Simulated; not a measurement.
**How settings change the result for I-4 (COD entry) Al2CdS4, size series (168 atoms)**

Aim: see how far forces, energy, pressure and gap of I-4 (COD entry) Al2CdS4, size series (168 atoms) move when the settings change, and what each change costs. A setting counts as converged where the r.m.s. difference of forces stays under 1 % of the r.m.s. force.

Main program and level: unnamed code; Kohn-Sham DFT, PBE, PAW (set soft_2), plane waves.

This is a report of a sequence of runs, with most program output left out.

## (1) The structure

The cell holds 168 atoms: 48 Al, 24 Cd and 96 S. Its edges and angles: a = 11.128 Å, b = 11.128 Å, c = 30.960 Å, α = 90.0°, β = 90.0°, γ = 90.0°. It derives from Al2CdS4 (I-4, COD entry), repeated 2×2×3. I-4 (COD entry) Al2CdS4 (cell 5.564, 5.564, 10.32, 90, 90, 90), 2 x 2 x 3 conventional cells; every coordinate displaced by a Gaussian of 0.08 Å.

What the set-up can't give: Only the Γ point is sampled, in a cell whose shortest periodic width is 11 Å.

## (2) Plane-wave single point

The first run fixes the reference, at a cutoff of 420 eV.

The input, input.yaml:

```yaml
crystal:
  lattice:
    - [11.128, 0.0, 0.0]
    - [0.0, 11.128, 0.0]
    - [0.0, 0.0, 30.96]
  atoms:
    - { symbol: Al, position: [0.00761, 0.25193, 0.08407] }
    - { symbol: Al, position: [0.24717, 0.99757, 0.25081] }
    - { symbol: Al, position: [0.01222, 0.00187, 0.99639] }
    - { symbol: Al, position: [0.24541, 0.24954, 0.16266] }
    - { symbol: Cd, position: [0.2492, 0.25611, 0.99919] }
    - { symbol: Cd, position: [0.99832, 0.99383, 0.16843] }
    - { symbol: S, position: [0.13999, 0.11753, 0.04345] }
    - { symbol: S, position: [0.38062, 0.38684, 0.03949] }
    - { symbol: S, position: [0.12336, 0.387, 0.29028] }
    - { symbol: S, position: [0.36543, 0.12688, 0.28935] }
    - { symbol: S, position: [0.36116, 0.36889, 0.20606] }
    - { symbol: S, position: [0.11665, 0.13245, 0.20344] }
    - { symbol: S, position: [0.37323, 0.1298, 0.12344] }
    - { symbol: S, position: [0.1304, 0.37355, 0.11844] }
    - { symbol: Al, position: [0.99817, 0.25574, 0.41687] }
    - { symbol: Al, position: [0.24261, 0.98746, 0.58671] }
    - { symbol: Al, position: [0.00519, 0.00063, 0.33842] }
    - { symbol: Al, position: [0.25757, 0.266, 0.50005] }
    - { symbol: Cd, position: [0.25418, 0.24919, 0.33721] }
    - { symbol: Cd, position: [0.99843, 0.99635, 0.49988] }
    - { symbol: S, position: [0.13143, 0.11549, 0.37498] }
    - { symbol: S, position: [0.36916, 0.37919, 0.38087] }
    - { symbol: S, position: [0.12607, 0.37157, 0.61953] }
    - { symbol: S, position: [0.37072, 0.12484, 0.62341] }
    - { symbol: S, position: [0.37637, 0.3793, 0.54814] }
    - { symbol: S, position: [0.11905, 0.12501, 0.54644] }
    - { symbol: S, position: [0.36959, 0.12584, 0.45679] }
    - { symbol: S, position: [0.1311, 0.37021, 0.45328] }
    - { symbol: Al, position: [0.99777, 0.24839, 0.75086] }
    - { symbol: Al, position: [0.27072, 0.98138, 0.91886] }
    - { symbol: Al, position: [0.00048, 0.00661, 0.6671] }
    - { symbol: Al, position: [0.26489, 0.24612, 0.82869] }
    [... 130 atom lines left out ...]
    - { symbol: S, position: [0.63236, 0.87375, 0.95837] }
    - { symbol: S, position: [0.87849, 0.60915, 0.96002] }
    - { symbol: S, position: [0.87892, 0.87265, 0.87712] }
    - { symbol: S, position: [0.62538, 0.63412, 0.87795] }
    - { symbol: S, position: [0.86147, 0.63232, 0.79104] }
    - { symbol: S, position: [0.63473, 0.87781, 0.79618] }
kpoints:
  mp_grid: { grid: [1, 1, 1] }
hamiltonian:
  xc: pbe
scf:
  occupations: { method: gaussian, width: 0.05 }
output:
  forces: true
  stress: true
  populations: true
  dos:
    method: { smearing: { sigma: 0.08 } }
    de: 0.1
    projected: { site_lists: { Al: [Al], Cd: [Cd], S: [S] } }
  eigenvalues: true
  write_density: true
  write_potential: true
  volumetric_format: npy
```

The run is started by

```bash
dft run input.yaml --threads 8 --pin off --max-ram 15872MiB --backend cpu --events-out ev --progress --plain --runs-dir out
```

The job ended after 93 s (8 threads of Arm Neoverse V1, shared host; peak memory 6.5 GiB).

Read from the output:

- free energy: -310643.1293 eV
- free energy per atom: -1849.0662 eV/atom
- SCF cycles: 9
- pressure: 1.235 GPa
- r.m.s. force component: 1.173 eV/Å
- longest force: 4.677 eV/Å
- Fermi energy: 5.938 eV
- gap (highest filled to lowest empty level): 2.017 eV
- spilling of the projection: 0.008739

The r.m.s. force component of 1.2 eV/Å and the pressure of 1.2 GPa set the scale for the differences below.

## (3) Support functions medium

The cell is solved in localised support functions.

This step: Kohn-Sham DFT, PBE, PAW (set soft_2), localised support functions (medium).

input.yaml, the sections that differ from step 2:

```yaml
scf:
  occupations: { method: gaussian, width: 0.05 }
  eigensolver: { kind: { support_functions: { accuracy: medium } } }
  max_iter: 150
output:
  forces: true
  stress: true
  populations: true
  dos:
    method: { smearing: { sigma: 0.15 } }
    de: 0.1
    projected: { site_lists: { Al: [Al], Cd: [Cd], S: [S] } }
  eigenvalues: true
# crystal, kpoints, hamiltonian: as in step 2
```

The job ended after 2.7 min (8 threads; peak memory 5.7 GiB; 21 min of CPU time).

The program notes that the band table was not solved further than the SCF left it and it switched symmetry off.

Keys that differ from the reference: support_functions.accuracy = "medium" and scf.max_iter = 150.

Forces differ from the reference by 0.31 meV/Å r.m.s., 0.026 % of their size, well within a tolerance of 1 %; the energy by -0.68 meV/atom. It took 2.7 min and 13 cycles; the reference's time can't be set against it, since the two runs asked for unlike analyses.

## (4) Cutoff 500 eV

A higher cutoff tests whether the basis of the reference is converged. It goes from 420 to 500 eV.

This step: Kohn-Sham DFT, PBE, PAW (set soft_2), plane waves.

input.yaml, the sections that differ from step 3:

```yaml
scf:
  occupations: { method: gaussian, width: 0.05 }
output:
  forces: true
  stress: true
  populations: intrinsic
  dos:
    method: { smearing: { sigma: 0.1 } }
    de: 0.1
    projected: { site_lists: { Al: [Al], Cd: [Cd], S: [S] } }
  eigenvalues: true
basis:
  ecutwfc: "500 eV"
# crystal, kpoints, hamiltonian: as in step 3
```

Wall time 2 min (8 threads); peak memory 8.5 GiB.

Forces differ from the reference by 0.07 meV/Å r.m.s., 0.006 % of their size, well within a tolerance of 1 %; the energy by -0.52 meV/atom.

## (5) Cutoff 350 eV

The basis is cut, and this run measures the price in accuracy. It goes from 420 to 350 eV.

input.yaml, the sections that differ from step 4:

```yaml
output:
  forces: true
  stress: true
  populations: true
  dos:
    method: { smearing: { sigma: 0.08 } }
    de: 0.1
    projected: { site_lists: { Al: [Al], Cd: [Cd], S: [S] } }
  eigenvalues: true
basis:
  ecutwfc: "350 eV"
# crystal, kpoints, hamiltonian, scf: as in step 4
```

The job ended after 69 s (8 threads; peak memory 5.3 GiB; 8.9 min of CPU time).

The program notes that the cutoff lies under the one recommended for these potentials.

Forces differ from the reference by 1.3 meV/Å r.m.s., 0.11 % of their size, well within a tolerance of 1 %; the energy by +3.2 meV/atom and the pressure by +0.02 GPa.

## (6) Dispersion D3(BJ)

Semilocal functionals miss long-range dispersion, so a term for it is added. Such a term doesn't depend on the density, so the levels stay.

This step: Kohn-Sham DFT, PBE+D3(BJ), PAW (set soft_2), plane waves.

input.yaml, the sections that differ from step 5:

```yaml
hamiltonian:
  xc: pbe
  dispersion: d3bj
output:
  forces: true
  stress: true
  populations: true
  dos:
    method: { smearing: { sigma: 0.15 } }
    de: 0.1
    projected: { site_lists: { Al: [Al], Cd: [Cd], S: [S] } }
  eigenvalues: true
# crystal, kpoints, scf: as in step 5
# basis: removed
```

It took 89 s on 8 threads; peak memory 6.5 GiB; 11 min of CPU time.

Forces differ from the reference by 5.6 meV/Å r.m.s., 0.48 % of their size; the pressure by -2.2 GPa.

## (7) Functional PBEsol

PBEsol restores the gradient expansion of exchange for slowly varying densities and usually gives shorter bonds in solids than PBE.

This step: Kohn-Sham DFT, PBEsol, PAW (set soft_2), plane waves.

input.yaml, the sections that differ from step 6:

```yaml
hamiltonian:
  xc: pbesol
output:
  forces: true
  stress: true
  populations: intrinsic
  dos:
    method: { smearing: { sigma: 0.08 } }
    de: 0.1
    projected: { site_lists: { Al: [Al], Cd: [Cd], S: [S] } }
  eigenvalues: true
# crystal, kpoints, scf: as in step 6
```

Wall time 91 s (8 threads); peak memory 6.5 GiB; 12 min of CPU time.

Forces differ from the reference by 81 meV/Å r.m.s., 6.9 % of their size; the pressure by -2.3 GPa and the gap by -0.089 eV.

## (8) With basis.ecutwfc = "14.7 Ry" and scf.algorithm = "density_mixing"

Changed here: basis.ecutwfc = "14.7 Ry" and scf.algorithm = "density_mixing".

This step: Kohn-Sham DFT, PBE, PAW (set soft_2), plane waves.

input.yaml, the sections that differ from step 7:

```yaml
hamiltonian:
  xc: pbe
scf:
  occupations: { method: gaussian, width: 0.05 }
  algorithm: density_mixing
output:
  forces: true
  stress: true
  populations: true
  dos:
    method: { smearing: { sigma: 0.1 } }
    de: 0.1
    projected: { site_lists: { Al: [Al], Cd: [Cd], S: [S] } }
  eigenvalues: true
basis:
  ecutwfc: "14.7 Ry"
# crystal, kpoints: as in step 7
```

Wall time 45 s (8 threads); peak memory 2.6 GiB.

Forces differ from the reference by 82 meV/Å r.m.s., 7.0 % of their size, far over a tolerance of 1 %; the energy by +2066 meV/atom and the pressure by +0.038 GPa.

## (9) All settings compared

Each row is set against the plane-wave reference (Kohn-Sham DFT, PBE, PAW (set soft_2), plane waves; r.m.s. force component 1.17 eV/Å). Energies are set beside the reference only for runs with its functional, potentials and electron count. The program adds a Pulay correction for the finite basis to its stress, so pressure follows the cutoff otherwise than in a code without one. Times are for 8 threads of Arm Neoverse V1, shared host. The reference's time includes grids, which some other runs skip.

| run | Δ force, r.m.s. (meV/Å) | share of r.m.s. force (%) | Δ energy (meV/atom) | Δ pressure (GPa) | Δ gap (eV) | cycles | time | host memory (GiB) |
| --- | --- | --- | --- | --- | --- | --- | --- | --- |
| reference | - | - | - | - | - | 9 | 93 s | 6.5 |
| support functions medium | 0.306 | 0.0261 | -0.682 | 0.002 | -2.0e-4 | 13 | 2.7 min | 5.7 |
| cutoff 500 eV | 0.07 | 0.006 | -0.520 | -0.0011 | 1.0e-4 | 9 | 2 min | 8.5 |
| cutoff 350 eV | 1.33 | 0.114 | 3.22 | 0.02 | -7.0e-4 | 9 | 69 s | 5.3 |
| dispersion D3(BJ) | 5.64 | 0.481 | - | -2.17 | 0 | 9 | 89 s | 6.5 |
| functional PBEsol | 80.8 | 6.89 | - | -2.29 | -0.0895 | 9 | 91 s | 6.5 |
| basis.ecutwfc = "14.7 Ry" and scf.algorithm = "density_mixing" | 81.9 | 6.99 | 2066 | 0.0376 | -0.0025 | 10 | 45 s | 2.6 |

## (10) The reference in detail

The comparisons rest on this run, so its electronic structure is set out here.

Length of the force by element:

| element | coordination | atoms | mean length of the force (eV/Å) | spread | least | most |
| --- | --- | --- | --- | --- | --- | --- |
| Al | all | 48 | 1.52 | 0.838 | 0.416 | 4.56 |
| Cd | all | 24 | 1.35 | 0.442 | 0.577 | 2.44 |
| S | all | 96 | 2.11 | 0.876 | 0.720 | 4.68 |

Löwdin charges by element (they lack the spilled electrons, 0.062 e an atom on average):

| element | coordination | atoms | mean charge (e) | spread | least | most |
| --- | --- | --- | --- | --- | --- | --- |
| Al | all | 48 | 0.571 | 0.0225 | 0.526 | 0.611 |
| Cd | all | 24 | 1.35 | 0.0137 | 1.33 | 1.39 |
| S | all | 96 | -0.513 | 0.0251 | -0.603 | -0.461 |

States in the cell by windows of 1 eV, zero at the Fermi level; the larger projections on atomic orbitals stand beside the total:

| from (eV) | to (eV) | total | S p | Cd d | Al p | Al s |
| --- | --- | --- | --- | --- | --- | --- |
| -10 | -9 | 51.1 | 3.7 | 45.0 | 0.7 | 0.8 |
| -9 | -8 | 188.9 | 8.9 | 173.1 | 2.0 | 1.1 |
| -8 | -7 | 0.0 | 0.0 | 0.0 | 0.0 | 0.0 |
| -7 | -6 | 56.7 | 33.0 | 1.6 | 3.1 | 14.5 |
| -6 | -5 | 60.8 | 36.8 | 1.8 | 4.1 | 8.2 |
| -5 | -4 | 100.9 | 72.4 | 2.1 | 16.3 | 2.6 |
| -4 | -3 | 122.2 | 97.5 | 2.3 | 15.2 | 1.5 |
| -3 | -2 | 146.2 | 127.3 | 3.6 | 8.2 | 0.8 |
| -2 | -1 | 88.6 | 80.5 | 2.1 | 2.3 | 0.4 |
| -1 | 0 | 0.6 | 0.5 | 0.0 | 0.0 | 0.0 |
| 0 | 1 | 1.4 | 0.2 | 0.0 | 0.0 | 0.5 |
| 1 | 2 | 20.8 | 3.5 | 0.1 | 6.2 | 4.2 |
| 2 | 3 | 81.2 | 17.3 | 0.2 | 21.5 | 18.5 |
| 3 | 4 | 103.0 | 21.1 | 0.2 | 35.2 | 14.0 |

The curve was stored every 0.100 eV, coarse against its broadening of 0.08 eV, so these counts are rough.

Between -26 and -10 eV lie 192 more states.

The stored curve holds about 1008 of the 1200 electrons; the rest, give or take the few that broadening carries across the Fermi level, lie in deeper levels below its range.

The levels nearest the highest filled one (over half full), pooled over k-points and spins:

| level less the highest filled one (eV) | occupation |
| --- | --- |
| -0.265 | 2 |
| -0.237 | 2 |
| -0.159 | 2 |
| -0.0855 | 2 |
| -0.0274 | 2 |
| 0 | 2 |
| 2.02 | 0 |
| 2.44 | 0 |
| 2.57 | 0 |
| 2.64 | 0 |
| 2.64 | 0 |
| 2.79 | 0 |

Valence density in the ac plane at fractional y = 0.252, with atoms of Al and Cd within 0.2 Å of it. It is the smooth field of the valence electrons, not physical close to the nuclei.

Ten steps, logarithmic in the rise over the least value, from '_' (0 e/Å³) to '@' (11 e/Å³), each cell a mean:
```
____....::--**%%%%**--....__________....::++%%@@%%++::..______
______......__________________________..______________________
____........________......____________....__________....______
______....................____________..................______
______..............::::....________......................____
............________......................__________..........
............________......................______......::::::..
______....--**@@@@%%==::..__________....::==##@@@@**--::..____
______....::++%%%%##==::..____________..::==##%%%%**--..______
______......__________________________________________________
______......________......____________......______........____
________..................__________....::..............______
____........................______......::........::::....____
....::::....__________..............::....________......::....
..........______............................______............
______....--##@@@@%%==::..__________....::**%%@@%%++::....____
________..::++####**--....____________..::==##%%##==::..______
______________________________________....____________________
______....__________......____________......________....______
______..............::....____________..................______
____......::........::......________......................____
....::::....________....................____________..........
............__________..................____________..........
______....--##@@@@##--....____________..::++%%@@%%++::..______
```
Columns run along a (11.1 Å), rows up along c (31.0 Å). Atoms in or near the plane, at fractional coordinates: Al at (0.01, 0.08), Al at (0.25, 0.16), Cd at (0.25, 0.00), Al at (0.00, 0.42), Al at (0.26, 0.50), Cd at (0.25, 0.34), Al at (0.00, 0.75), Al at (0.26, 0.83), Cd at (0.26, 0.67), Al at (0.49, 0.08), Al at (0.75, 0.17), Cd at (0.75, 0.00), Al at (0.51, 0.42), Al at (0.74, 0.50) and more.

Electrostatic potential energy in the ac plane at fractional y = 0.252, with atoms of Al and Cd within 0.2 Å of it. With pseudopotentials it is smooth inside the atoms' cores, unlike the true potential.

Ten even steps from '0' (-15 eV) to '9' (11 eV), each cell a mean:
```
9998752112588999999873111378999
9999999999999999999999999999999
9999999999999999999999999999999
9999874343478999999874333478999
8999874333478888898863333368888
3247889988886323246888888887533
4457888888886433347888888887643
9998851001378899999874101257899
9998863222578999999874211268999
9999999999999999999999999999999
9999999888999999999999889999999
9999863332478999998863333478999
8888864333578888888864333578898
3247889999887522324788899887533
3357888888888744446788888888643
9998841000378999998862000268899
9999864223588999999874222478999
9999999999999999999999999999999
9999999999999999999999888999999
9998753333688999999863333368999
8998753333688999999875444578999
3336889999887433347899999998733
4457899888887433346889999998754
9999841001478999999863111378999
```
Columns run along a (11.1 Å; values clipped at the 3rd and 97th percentile), rows up along c (31.0 Å). Atoms in or near the plane, at fractional coordinates: Al at (0.01, 0.08), Al at (0.25, 0.16), Cd at (0.25, 0.00), Al at (0.00, 0.42), Al at (0.26, 0.50), Cd at (0.25, 0.34), Al at (0.00, 0.75), Al at (0.26, 0.83), Cd at (0.26, 0.67), Al at (0.49, 0.08), Al at (0.75, 0.17), Cd at (0.75, 0.00), Al at (0.51, 0.42), Al at (0.74, 0.50) and more.

Mean Löwdin charges: Al +0.57, Cd +1.35, S -0.51 e (they miss 0.87 % of the electrons, so they add up to more than the cell's charge). The largest share in the top eV of filled states is S p (93 % of the projected weight), and in the lowest eV of empty states Al p (32 % of the projected weight).

(Continued in part 2 of 2.)

[Logs are printed without paths, hosts, clocks, repeated set-up lines and the standing remarks that a program may print on its own settings, such as how far it seeks lower states.]

[Hosts, paths, dates, database ids (printed as entryN), source tags and the programs' standing remarks are cut or masked in the printed files.]
